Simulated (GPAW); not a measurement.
## Quasiparticle gap of SnTe (Fm-3m) in GPAW

How does a plane-wave GW calculation on SnTe (Fm-3m) run from the first input to the gap?

Program: GPAW 26.7.0. Level of theory: PBE and many-body steps on it, plane waves. Results are calculated unless marked as measured.

The database entry behind the starting cell differs from later determinations by our own check (about 0.3 % short), so it need not match the best structure at ambient conditions.

**1. Starting point**

Symmetry: Fm-3m, No. 225, cubic system. Conventional cell: a = 6.302 Å, b = 6.302 Å, c = 6.302 Å, α = 90.00°, β = 90.00°, γ = 90.00°. Nearest to Sn lie 6 Te at 3.15 Å. Nearest to Te lie 6 Sn at 3.15 Å. Farther neighbours and most contacts between anions are not listed.

The cell and positions come from the Crystallography Open Database and are kept as given unless a step says otherwise. Spin-orbit coupling is left out unless a step names it.

**2. Ground state**

This step: GPAW 26.7.0; DFT, PBE, plane waves, PAW.

The ground-state density comes first.

Input file run.py:

```python
import json
import numpy as np
from gpaw.mpi import world
from ase import Atoms
from gpaw import GPAW, PW, FermiDirac

atoms = Atoms(['Sn', 'Te'],
    cell=[[0.0000000000, 3.1508500000, 3.1508500000],
      [3.1508500000, 0.0000000000, 3.1508500000],
      [3.1508500000, 3.1508500000, 0.0000000000]],
    scaled_positions=[[0.0000000000, 0.0000000000, 0.0000000000],
      [0.5000000000, 0.5000000000, 0.5000000000]],
    pbc=(True, True, True))
calc = GPAW(mode=PW(450),
    xc='PBE',
    kpts={'size': (6, 6, 6), 'gamma': True},
    occupations=FermiDirac(0.001),
    nbands=-7,
    convergence={'density': 1e-6, 'bands': -3},
    maxiter=100,
    txt='gs.txt')
atoms.calc = calc
res = {'energy': atoms.get_potential_energy()}
kpts = calc.get_ibz_k_points()
res['kpts'] = kpts
res['eigenvalues'] = [calc.get_eigenvalues(kpt=k) for k in range(len(kpts))]
res['n_electrons'] = calc.get_number_of_electrons()
calc.write('gs.gpw')

if world.rank == 0:
    with open('result.json', 'w') as f:
        json.dump(res, f, default=lambda x: x.tolist())
```

Started as:

```console
$ mpirun -n 4 gpaw python run.py
```

Numbers of over 12 decimals in the logs are rounded to 6 here.

What it wrote:

```text
__  _  _
 | _ |_)|_||  |
 |__||  | ||/\| - 26.7.0

Input parameters:
  mode=PW(ecut=450.000000),
  convergence={'density': 1e-06, 'bands': -3},
  kpts=MonkhorstPack(size=(6, 6, 6), gamma=True),
  maxiter=100,
  nbands=-7,
  occupations=Occupations(name='fermi-dirac', width=0.001, fixmagmom=False),
  xc=XC(name='PBE')
  [... matrices ...]
Diagonalizing LCAO Hamiltonian
Converting LCAO to pw mode

                 Te

       Sn

Atoms  # Å, Bohr magnetons
|   | symbol |        x |        y |        z |    initial magnetic moments |
| 0 |     Sn | 0.000000 | 0.000000 | 0.000000 | ( 0.0000,  0.0000,  0.0000) |
| 1 |     Te | 3.150850 | 3.150850 | 3.150850 | ( 0.0000,  0.0000,  0.0000) |

Unit cell  # Å
| periodic |        x |        y |        z |  lengths |    angles |
|      yes | 0.000000 | 3.150850 | 3.150850 | 4.455975 | 60.000000 |
|      yes | 3.150850 | 0.000000 | 3.150850 | 4.455975 | 60.000000 |
|      yes | 3.150850 | 3.150850 | 0.000000 | 4.455975 | 60.000000 |

Number of symmetries: 48
Symmetry operations  # r_c * U_cc + t_c -> r_c
|    | kind |            matrix            |
|  0 |  σ   |  1, 0, 0,  1, 0,-1,  1,-1, 0 |
|  1 |  C2  |  1, 0, 0,  1,-1, 0,  1, 0,-1 |
|  2 |  E   |  1, 0, 0,  0, 1, 0,  0, 0, 1 |
|  3 |  σ   |  1, 0, 0,  0, 0, 1,  0, 1, 0 |
|  4 |  C4  |  1, 0,-1,  1, 0, 0,  1,-1, 0 |
|  5 |  S6  |  1, 0,-1,  1,-1, 0,  1, 0, 0 |
|  6 |  σ   |  1, 0,-1,  0, 1,-1,  0, 0,-1 |
|  7 |  C3  |  1, 0,-1,  0, 0,-1,  0, 1,-1 |
|  8 |  S6  |  1,-1, 0,  1, 0, 0,  1, 0,-1 |
|  9 |  C4  |  1,-1, 0,  1, 0,-1,  1, 0, 0 |
| 10 |  C3  |  1,-1, 0,  0,-1, 1,  0,-1, 0 |
| 11 |  σ   |  1,-1, 0,  0,-1, 0,  0,-1, 1 |
| 12 |  σ   |  0, 1, 0,  1, 0, 0,  0, 0, 1 |
| 13 |  C4  |  0, 1, 0,  0, 1,-1, -1, 1, 0 |
| 14 |  C3  |  0, 1, 0,  0, 0, 1,  1, 0, 0 |
| 15 |  S6  |  0, 1, 0, -1, 1, 0,  0, 1,-1 |
| 16 |  C2  |  0, 1,-1,  1, 0,-1,  0, 0,-1 |
| 17 |  σ   |  0, 1,-1,  0, 1, 0, -1, 1, 0 |
| 18 |  S4  |  0, 1,-1,  0, 0,-1,  1, 0,-1 |
| 19 |  C4  |  0, 1,-1, -1, 1, 0,  0, 1, 0 |
| 20 |  C3  |  0, 0, 1,  1, 0, 0,  0, 1, 0 |
| 21 |  σ   |  0, 0, 1,  0, 1, 0,  1, 0, 0 |
| 22 |  S6  |  0, 0, 1,  0,-1, 1, -1, 0, 1 |
| 23 |  C4  |  0, 0, 1, -1, 0, 1,  0,-1, 1 |
| 24 |  S4  |  0, 0,-1,  1, 0,-1,  0, 1,-1 |
| 25 |  C3  |  0, 0,-1,  0, 1,-1,  1, 0,-1 |
| 26 |  C2  |  0, 0,-1,  0,-1, 0, -1, 0, 0 |
| 27 |  S6  |  0, 0,-1, -1, 0, 0,  0,-1, 0 |
| 28 |  S4  |  0,-1, 1,  1,-1, 0,  0,-1, 0 |
| 29 |  C4  |  0,-1, 1,  0, 0, 1, -1, 0, 1 |
| 30 |  C2  |  0,-1, 1,  0,-1, 0,  1,-1, 0 |
| 31 |  σ   |  0,-1, 1, -1, 0, 1,  0, 0, 1 |
| 32 |  C3  |  0,-1, 0,  1,-1, 0,  0,-1, 1 |
| 33 |  S6  |  0,-1, 0,  0, 0,-1, -1, 0, 0 |
| 34 |  S4  |  0,-1, 0,  0,-1, 1,  1,-1, 0 |
| 35 |  C2  |  0,-1, 0, -1, 0, 0,  0, 0,-1 |
| 36 |  C2  | -1, 1, 0,  0, 1, 0,  0, 1,-1 |
| 37 |  S6  | -1, 1, 0,  0, 1,-1,  0, 1, 0 |
| 38 |  S4  | -1, 1, 0, -1, 0, 1, -1, 0, 0 |
| 39 |  C3  | -1, 1, 0, -1, 0, 0, -1, 0, 1 |
| 40 |  S6  | -1, 0, 1,  0, 0, 1,  0,-1, 1 |
| 41 |  C2  | -1, 0, 1,  0,-1, 1,  0, 0, 1 |
| 42 |  C3  | -1, 0, 1, -1, 1, 0, -1, 0, 0 |
| 43 |  S4  | -1, 0, 1, -1, 0, 0, -1, 1, 0 |
| 44 |  C2  | -1, 0, 0,  0, 0,-1,  0,-1, 0 |
| 45 |  i   | -1, 0, 0,  0,-1, 0,  0, 0,-1 |
| 46 |  σ   | -1, 0, 0, -1, 1, 0, -1, 0, 1 |
| 47 |  C2  | -1, 0, 0, -1, 0, 1, -1, 1, 0 |

BZ-sampling:
  Number of BZ points: 216
  Number of IBZ points: 16

  Monkhorst-Pack size: [6, 6, 6]
  Monkhorst-Pack shift: [0.083333, 0.083333, 0.083333]

K-points  # in reciprocal-cell coordinates
|     |                                coordinates |     weight |
|   0 | (  0.00000000,   0.00000000,   0.00000000) | 0.00462963 |
|   1 | (  0.16666667,   0.16666667,   0.00000000) | 0.02777778 |
|   2 | (  0.16666667,   0.16666667,   0.16666667) | 0.03703704 |
|   3 | (  0.33333333,   0.16666667,   0.16666667) | 0.05555556 |
|   4 | (  0.33333333,   0.33333333,  -0.33333333) | 0.05555556 |
|   5 | (  0.33333333,   0.33333333,   0.00000000) | 0.02777778 |
|   6 | (  0.33333333,   0.33333333,   0.16666667) | 0.11111111 |
|   7 | (  0.33333333,   0.33333333,   0.33333333) | 0.03703704 |
|   8 | (  0.50000000,   0.33333333,  -0.33333333) | 0.11111111 |
|   9 | (  0.50000000,   0.33333333,  -0.16666667) | 0.05555556 |
| ... |                                            |            |
|  15 | (  0.50000000,   0.50000000,   0.50000000) | 0.01851852 |

Plane wave coefficients: 1380
Cutoff: 450.000000 eV

Spin-components: 1 (collinear spins)
Bands:           17
Projectors:      11
Spin-degeneracy: 2
Datatype:        complex128

  Storage: CPU
  Wave functions: 5_931_776 bytes (1_482_944 per core)
  Projectors: 7_676_416 bytes (1_919_104 per core)
  [... matrices ...]
Parallelization:
  kpt:    4
  domain: 1
  band:   1

Density:
  Valence electrons: 20.0
  Components: 1
  Grid points: [24 24 24]
  Charge: 0.0  # |e|

Potential:
  Grid points: [24 24 24]

species:
  Sn:
    name:    Tin
    Z:       50.0
    valence: 14
    core:    36
    charge:  0.0  # [|e|]
    compensation charges:
      type: gauss
      rc: 0.38  # [Å]
      lmax: 2
    cutoffs:
      filter: 2.23  # [Å]
      core: 2.35  # [Å]
    projectors
    | kind |    occ | energy [eV] | rcut [Å] |
    |   5s |  2.000 |     -10.538 |    1.201 |
    |   5p |  2.000 |      -3.696 |    1.270 |
    |   4d | 10.000 |     -25.845 |    1.185 |
    |    s |        |      16.674 |    1.201 |
    |    p |        |      23.515 |    1.270 |
    |    d |        |       1.367 |    1.185 |

    Using partial waves for Sn as LCAO basis

  Te:
    name:    Tellurium
    Z:       52.0
    valence: 6
    core:    46
    charge:  0.0  # [|e|]
    compensation charges:
      type: gauss
      rc: 0.36  # [Å]
      lmax: 2
    cutoffs:
      filter: 2.09  # [Å]
      core: 3.17  # [Å]
    projectors
    | kind |    occ | energy [eV] | rcut [Å] |
    |   5s |  2.000 |     -15.089 |    1.180 |
    |   5p |  4.000 |      -5.955 |    1.196 |
    |    s |        |      12.123 |    1.180 |
    |    p |        |      21.256 |    1.196 |
    |    d |        |       0.000 |    1.238 |

    Using partial waves for Te as LCAO basis

Reference energy: -352801.376741  # eV

eigensolver:
  PPCG
  Converge bands: -3
  niter=2

density mixing:
  MSR1-Mixer
  Pratt-step length: 0.05
  Maximum mixing coefficient: 0.75
  Old densities: 10
  SVD Regularization: 0.005
  Good broyden scale: 1.0
  Trust region scale: 1.0
  Backstep threshold: 4.0
  History deletion threshold: 6.0
  Fourier metric: weight=20.0, sigma=0.015

occupation numbers:
  Fermi-Dirac:
    width: 0.0010  # eV

poisson solver:
  ecut: 3600.000000  # eV

xc functional:
  name: PBE with 2 nearest neighbor stencil

Initialization done in: 1.373 s

convergence criteria:
- Maximum integral of absolute [dens]ity change: 1e-06 electrons / valence electron
- Maximum [total energy] change in last 3 cyles: 0.0005 eV / valence electron
- Maximum integral of absolute [eigenst]ate change: 4e-08 eV^2 / valence electron
maximum number of iterations: 100

SCF iterations
|iter     |     time |      energy | eigst |  dens |
|iter:   1|  |   -7.804533 | +1.93 |       |
|iter:   2|  |   -7.798776 | -0.15 | -1.48 |
|iter:   3|  |   -7.767897 | -1.97 | -1.52 |
|iter:   4|  |   -7.769270 | -3.76 | -2.10 |
|iter:   5|  |   -7.769503c| -4.52 | -2.59 |
|iter:   6|  |   -7.769511c| -6.05 | -3.31 |
|iter:   7|  |   -7.769512c| -7.31 | -4.16 |
|iter:   8|  |   -7.769512c| -7.40c| -4.72 |
|iter:   9|  |   -7.769512c| -7.97c| -5.68 |
|iter:  10|  |   -7.769512c| -8.51c| -6.36c|

Converged in 10 steps
SCF loop duration: 0.920 s (0.092 s/step)
Energy contributions relative to reference atoms: (reference = -352801.376741)
  [... matrices ...]
Energy contributions:
  Kinetic:          15.137101
  Coulomb:         -15.196345
  Zero:              0.183612
  External:          0.000000
  Xc:               -7.893880
  Entropy:          -0.000000
  Spinorbit:         0.000000
  ----------------------------
  Free energy:      -7.769512
  Extrapolated:     -7.769512

dipole moment: (-21.371137, -21.371137, -21.371137)  # |e|*Ang

Fermi level: 6.505
Eigenvalues  # (at kpt = [0.000, 0.000, 0.000])
| band index |      eig [eV] | occ [0-2] |
|          0 |       -15.437 |     2.000 |
|        ... |               |           |
|          2 |       -15.430 |     2.000 |
|          3 |       -15.430 |     2.000 |
|          4 |       -15.430 |     2.000 |
|          5 |        -6.331 |     2.000 |
|          6 |         1.797 |     2.000 |
|          7 |         4.305 |     2.000 |
|          8 |         4.305 |     2.000 |
|          9 |         4.305 |     2.000 |
|         10 |         9.802 |     0.000 |
|         11 |         9.802 |     0.000 |
|         12 |         9.802 |     0.000 |
|         13 |        11.236 |     0.000 |
|         14 |        11.236 |     0.000 |
|         15 |        11.236 |     0.000 |
|         16 |        13.375 |     0.000 |

Gap: 0.105 eV
Transition (v -> c):
  (s=0, k=15, n=9, [0.50, 0.50, 0.50]) -> (s=0, k=15, n=10, [0.50, 0.50, 0.50])
No difference between direct/indirect transitions
# Writing to gs.gpw (mode='')
  [... matrices ...]
```

It took 3.6 s on 4 MPI ranks of AMD EPYC 9R45, shared host; peak memory 0.62 GiB; 13 s of CPU time.

This step gave:

```yaml
total_energy: -7.770 eV
gap: 0.1055 eV
k_of_the_valence_top: 0.5, 0.5, 0.5
k_of_the_conduction_bottom: 0.5, 0.5, 0.5
least_direct_gap: 0.1055 eV
```

The gap is direct, at (0.500, 0.500, 0.500).

**3. Bands along the symmetry lines**

The cheap functional maps the bands first; the places of the edges decide which points the dearer methods must see.

Input file run.py:

```python
import json
import numpy as np
from gpaw.mpi import world
from gpaw import GPAW

path = [[0.000000, 0.000000, 0.000000],
    [0.062500, 0.000000, 0.062500],
    [0.125000, 0.000000, 0.125000],
    [0.187500, 0.000000, 0.187500],
    [0.250000, 0.000000, 0.250000],
    [0.312500, 0.000000, 0.312500],
    [0.375000, 0.000000, 0.375000],
    [0.437500, 0.000000, 0.437500],
    [0.500000, 0.000000, 0.500000],
    [0.515625, 0.031250, 0.515625],
    [0.531250, 0.062500, 0.531250],
    [0.546875, 0.093750, 0.546875],
    [0.562500, 0.125000, 0.562500],
    [0.578125, 0.156250, 0.578125],
    [0.593750, 0.187500, 0.593750],
    [0.609375, 0.218750, 0.609375],
    [0.625000, 0.250000, 0.625000],
    [0.375000, 0.375000, 0.750000],
    [0.328125, 0.328125, 0.656250],
    [0.281250, 0.281250, 0.562500],
    [0.234375, 0.234375, 0.468750],
    [0.187500, 0.187500, 0.375000],
    [0.140625, 0.140625, 0.281250],
    [0.093750, 0.093750, 0.187500],
    [0.046875, 0.046875, 0.093750],
    [0.000000, 0.000000, 0.000000],
    [0.062500, 0.062500, 0.062500],
    [0.125000, 0.125000, 0.125000],
    [0.187500, 0.187500, 0.187500],
    [0.250000, 0.250000, 0.250000],
    [0.312500, 0.312500, 0.312500],
    [0.375000, 0.375000, 0.375000],
    [0.437500, 0.437500, 0.437500],
    [0.500000, 0.500000, 0.500000],
    [0.500000, 0.468750, 0.531250],
    [0.500000, 0.437500, 0.562500],
    [0.500000, 0.406250, 0.593750],
    [0.500000, 0.375000, 0.625000],
    [0.500000, 0.343750, 0.656250],
    [0.500000, 0.312500, 0.687500],
    [0.500000, 0.281250, 0.718750],
    [0.500000, 0.250000, 0.750000],
    [0.500000, 0.218750, 0.718750],
    [0.500000, 0.187500, 0.687500],
    [0.500000, 0.156250, 0.656250],
    [0.500000, 0.125000, 0.625000],
    [0.500000, 0.093750, 0.593750],
    [0.500000, 0.062500, 0.562500],
    [0.500000, 0.031250, 0.531250],
    [0.500000, 0.000000, 0.500000]]
calc = GPAW('gs.gpw').fixed_density(kpts=path,
    symmetry='off',
    nbands=20,
    convergence={'bands': 16},
    txt='bands.txt')
res = {}
kpts = calc.get_ibz_k_points()
res['kpts'] = kpts
res['eigenvalues'] = [calc.get_eigenvalues(kpt=k) for k in range(len(kpts))]
res['n_electrons'] = calc.get_number_of_electrons()

if world.rank == 0:
    with open('result.json', 'w') as f:
        json.dump(res, f, default=lambda x: x.tolist())
```

Started as:

```console
$ mpirun -n 4 gpaw python run.py
```

What it wrote:

```text
Diagonalizing LCAO Hamiltonian
Converting LCAO to pw mode
convergence criteria:
- Maximum integral of absolute [eigenst]ate change: 4e-08 eV^2 / valence electron
maximum number of iterations: 100

SCF iterations
|iter     |     time |      energy | eigst |  dens |
|iter:   1|  |             | +2.35 |       |
|iter:   2|  |             | +0.14 |       |
|iter:   3|  |             | -1.14 |       |
[...]
|iter:   7|  |             | -5.74 |       |
|iter:   8|  |             | -6.84 |       |
|iter:   9|  |             | -7.63c|       |
SCF steps: 9
  __  _  _
 | _ |_)|_||  |
 |__||  | ||/\| - 26.7.0

Input parameters:
  mode=PW(ecut=450.000000),
  convergence={'bands': 16},
  gpts=array([24, 24, 24]),
  kpts=KPoints(kpts=array([[0.      , 0.      , 0.      ],
         [0.0625  , 0.      , 0.0625  ],
         [0.125   , 0.      , 0.125   ],
         [0.1875  , 0.      , 0.1875  ],
[...]
[0.515625, 0.03125 , 0.515625],
[...]
[0.546875, 0.09375 , 0.546875],
[...]
[0.578125, 0.15625 , 0.578125],
[...]
[0.609375, 0.21875 , 0.609375],
[...]
[0.328125, 0.328125, 0.65625 ],
[...]
[0.234375, 0.234375, 0.46875 ],
[...]
[0.140625, 0.140625, 0.28125 ],
[...]
[0.046875, 0.046875, 0.09375 ],
[...]
[0.5     , 0.0625  , 0.5625  ],
         [0.5     , 0.03125 , 0.53125 ],
         [0.5     , 0.      , 0.5     ]])),
  maxiter=100,
  nbands=20,
  occupations=Occupations(name='fermi-dirac', width=0.001, fixmagmom=False),
  parallel={},
  symmetry=Symmetry(point_group=False, time_reversal=False),
  xc=XC(name='PBE')
  [... matrices ...]
timing:  # [seconds]
  Total: 0.023  # ━━━━━━━━━━━━━━━━━━━━━━━━━━━━━━━━━━━━━━━━━━━━━━━━━━━━━━━━━━━
```

It took 4.6 s on 4 MPI ranks; peak memory 0.74 GiB; 18 s of CPU time.

This step gave:

- gap: 0.1055 eV
- k of the valence top: 0.5, 0.5, 0.5
- k of the conduction bottom: 0.5, 0.5, 0.5
- least direct gap: 0.1055 eV

The gap is 0.105 eV, as in the run before at this level.

Electronic bands along the path, in eV, zero at the top of the highest filled band:

```tsv
point	band 7	band 8	band 9	band 10	band 11	band 12	band 13	band 14
Γ	-4.67	-2.16	-2.16	-2.16	3.33	3.33	3.33	4.77
halfway	-6.35	-3.07	-3.07	-2.05	2.02	3.00	3.86	3.86
X	-6.47	-5.59	-3.76	-3.76	2.17	4.91	4.91	6.37
halfway	-6.82	-5.49	-3.63	-3.42	2.57	4.25	4.48	6.14
U	-7.42	-5.19	-3.26	-2.72	3.01	3.08	4.19	5.55
jump to K	-7.42	-5.19	-3.26	-2.72	3.01	3.08	4.19	5.55
halfway	-6.96	-3.43	-1.64	-0.29	0.55	0.72	3.63	5.20
Γ	-4.67	-2.16	-2.16	-2.16	3.33	3.33	3.33	4.77
halfway	-6.67	-2.05	-2.05	-0.96	1.56	1.56	1.63	5.14
L	-8.33	-1.82	-1.82	0.00	0.11	0.35	0.35	7.77
halfway	-7.96	-3.78	-3.40	-0.95	0.49	2.91	3.57	6.04
W	-7.37	-4.84	-4.84	-0.83	0.83	4.62	4.62	6.06
halfway	-6.99	-5.39	-4.14	-2.59	2.93	3.02	5.17	5.92
X	-6.47	-5.59	-3.76	-3.76	2.17	4.91	4.91	6.37
```

The electronic bands as a text plot (rows in eV, shown from -8.0 to 4.8 only):

```
    4.5 |++       +   +++   ++     ++++++++            ++++    ++
    4.0 |  ++ ++++      +++   ++                       +   ++
    3.4 |+++++  ++       +      ++++++++              +       +
    2.9 |     ++++      +++          +  +++          ++      +
    2.4 | +       ++++++   +               +                  +++
    1.8 |     ++           +++     ++      ++       ++      +
    1.3 |  ++               ++   ++         +++     +      +
    0.8 |    +                +++              +  ++   ++++
    0.2 |                                       +++++++
   -0.3 |                       *              ** **
   -0.8 |  ***                ** **         ***     ********
   -1.3 |                   **     **      *                *
   -1.9 | *   **           *  ********  ************
   -2.4 |****               **     ******           *        *
   -2.9 |    ***         ***     **                  *        *
   -3.5 |       ***** *****     *                    **        **
   -4.0 |            *        **                      **     ****
   -4.5 |*        *         **        **                ** **
   -5.1 | *        **    ***         *  *                 ***
   -5.6 |  **        ****          **    **                  ****
   -6.1 |    ***                 **        *
   -6.7 |       ********                    *                 ***
   -7.2 |               ***   ***            **          *****
   -7.7 |                  ***                 *      ***
         Γ           X  U|K            Γ         L        W     X
```

**4. Empty states on the mesh, 4×4×4 mesh, 270 bands**

The sums over transitions need many empty states on a uniform mesh; this step solves for them.

Input file run.py:

```python
import json
import numpy as np
from gpaw.mpi import world
from gpaw import GPAW

calc = GPAW('gs.gpw').fixed_density(kpts={'size': (4, 4, 4), 'gamma': True},
    parallel={'domain': 1, 'band': 1},
    txt='nscf.txt')
calc.diagonalize_full_hamiltonian(nbands=270)
calc.write('full.gpw', mode='all')
res = {}
kpts = calc.get_ibz_k_points()
res['kpts'] = kpts
res['eigenvalues'] = [calc.get_eigenvalues(kpt=k) for k in range(len(kpts))]
res['n_electrons'] = calc.get_number_of_electrons()

if world.rank == 0:
    with open('result.json', 'w') as f:
        json.dump(res, f, default=lambda x: x.tolist())
```

Started as:

```console
$ mpirun -n 4 gpaw python run.py
```

What it wrote:

```text
Diagonalizing LCAO Hamiltonian
Converting LCAO to pw mode
convergence criteria:
- Maximum integral of absolute [eigenst]ate change: 4e-08 eV^2 / valence electron
maximum number of iterations: 100

SCF iterations
|iter     |     time |      energy | eigst |  dens |
|iter:   1|  |             | +1.71 |       |
|iter:   2|  |             | -0.27 |       |
|iter:   3|  |             | -1.92 |       |
|iter:   4|  |             | -3.38 |       |
|iter:   5|  |             | -4.79 |       |
|iter:   6|  |             | -5.96 |       |
|iter:   7|  |             | -6.97 |       |
|iter:   8|  |             | -7.54c|       |
SCF steps: 8
  __  _  _
 | _ |_)|_||  |
 |__||  | ||/\| - 26.7.0

Input parameters:
  mode=PW(ecut=450.000000),
  convergence={'density': 1e-06, 'bands': -3},
  gpts=array([24, 24, 24]),
  kpts=MonkhorstPack(size=(4, 4, 4), gamma=True),
  maxiter=100,
  nbands=17,
  occupations=Occupations(name='fermi-dirac', width=0.001, fixmagmom=False),
  parallel={'domain': 1, 'band': 1},
  xc=XC(name='PBE')
Matrix size: 1363x1363
# Writing to full.gpw (mode='all')
  [... matrices ...]

timing:  # [seconds]
  Total: 2.131  # ━━━━━━━━━━━━━━━━━━━━━━━━━━━━━━━━━━━━━━━━━━━━━━━━━━━━━━━━━━━
```

Elapsed: 5.2 s, on 4 MPI ranks; peak memory 1.1 GiB.

Numbers from this step:

* gap: 0.1055 eV
* k of the valence top: 0.5, 0.5, 0.5
* k of the conduction bottom: 0.5, 0.5, 0.5
* least direct gap: 0.1055 eV
* k points computed: 8
* lowest point of the top converged band, above the valence top: 132.7945 eV

On this mesh the gap is 0.105 eV.

[end of part 1 of 2]

[Paths, hosts, dates, memory and timing lines, banners, echoed tables and standing remarks are left out of the program output.]

[Logs are printed without paths, hosts, clocks, repeated set-up lines and the standing remarks that a program may print on its own settings, such as how far it seeks lower states.]

[Runs of the session that timed out or met a known fault of the program may be left out.]

[Hosts, paths, dates, database ids (printed as entryN), source tags and the programs' standing remarks are cut or masked in the printed files.]
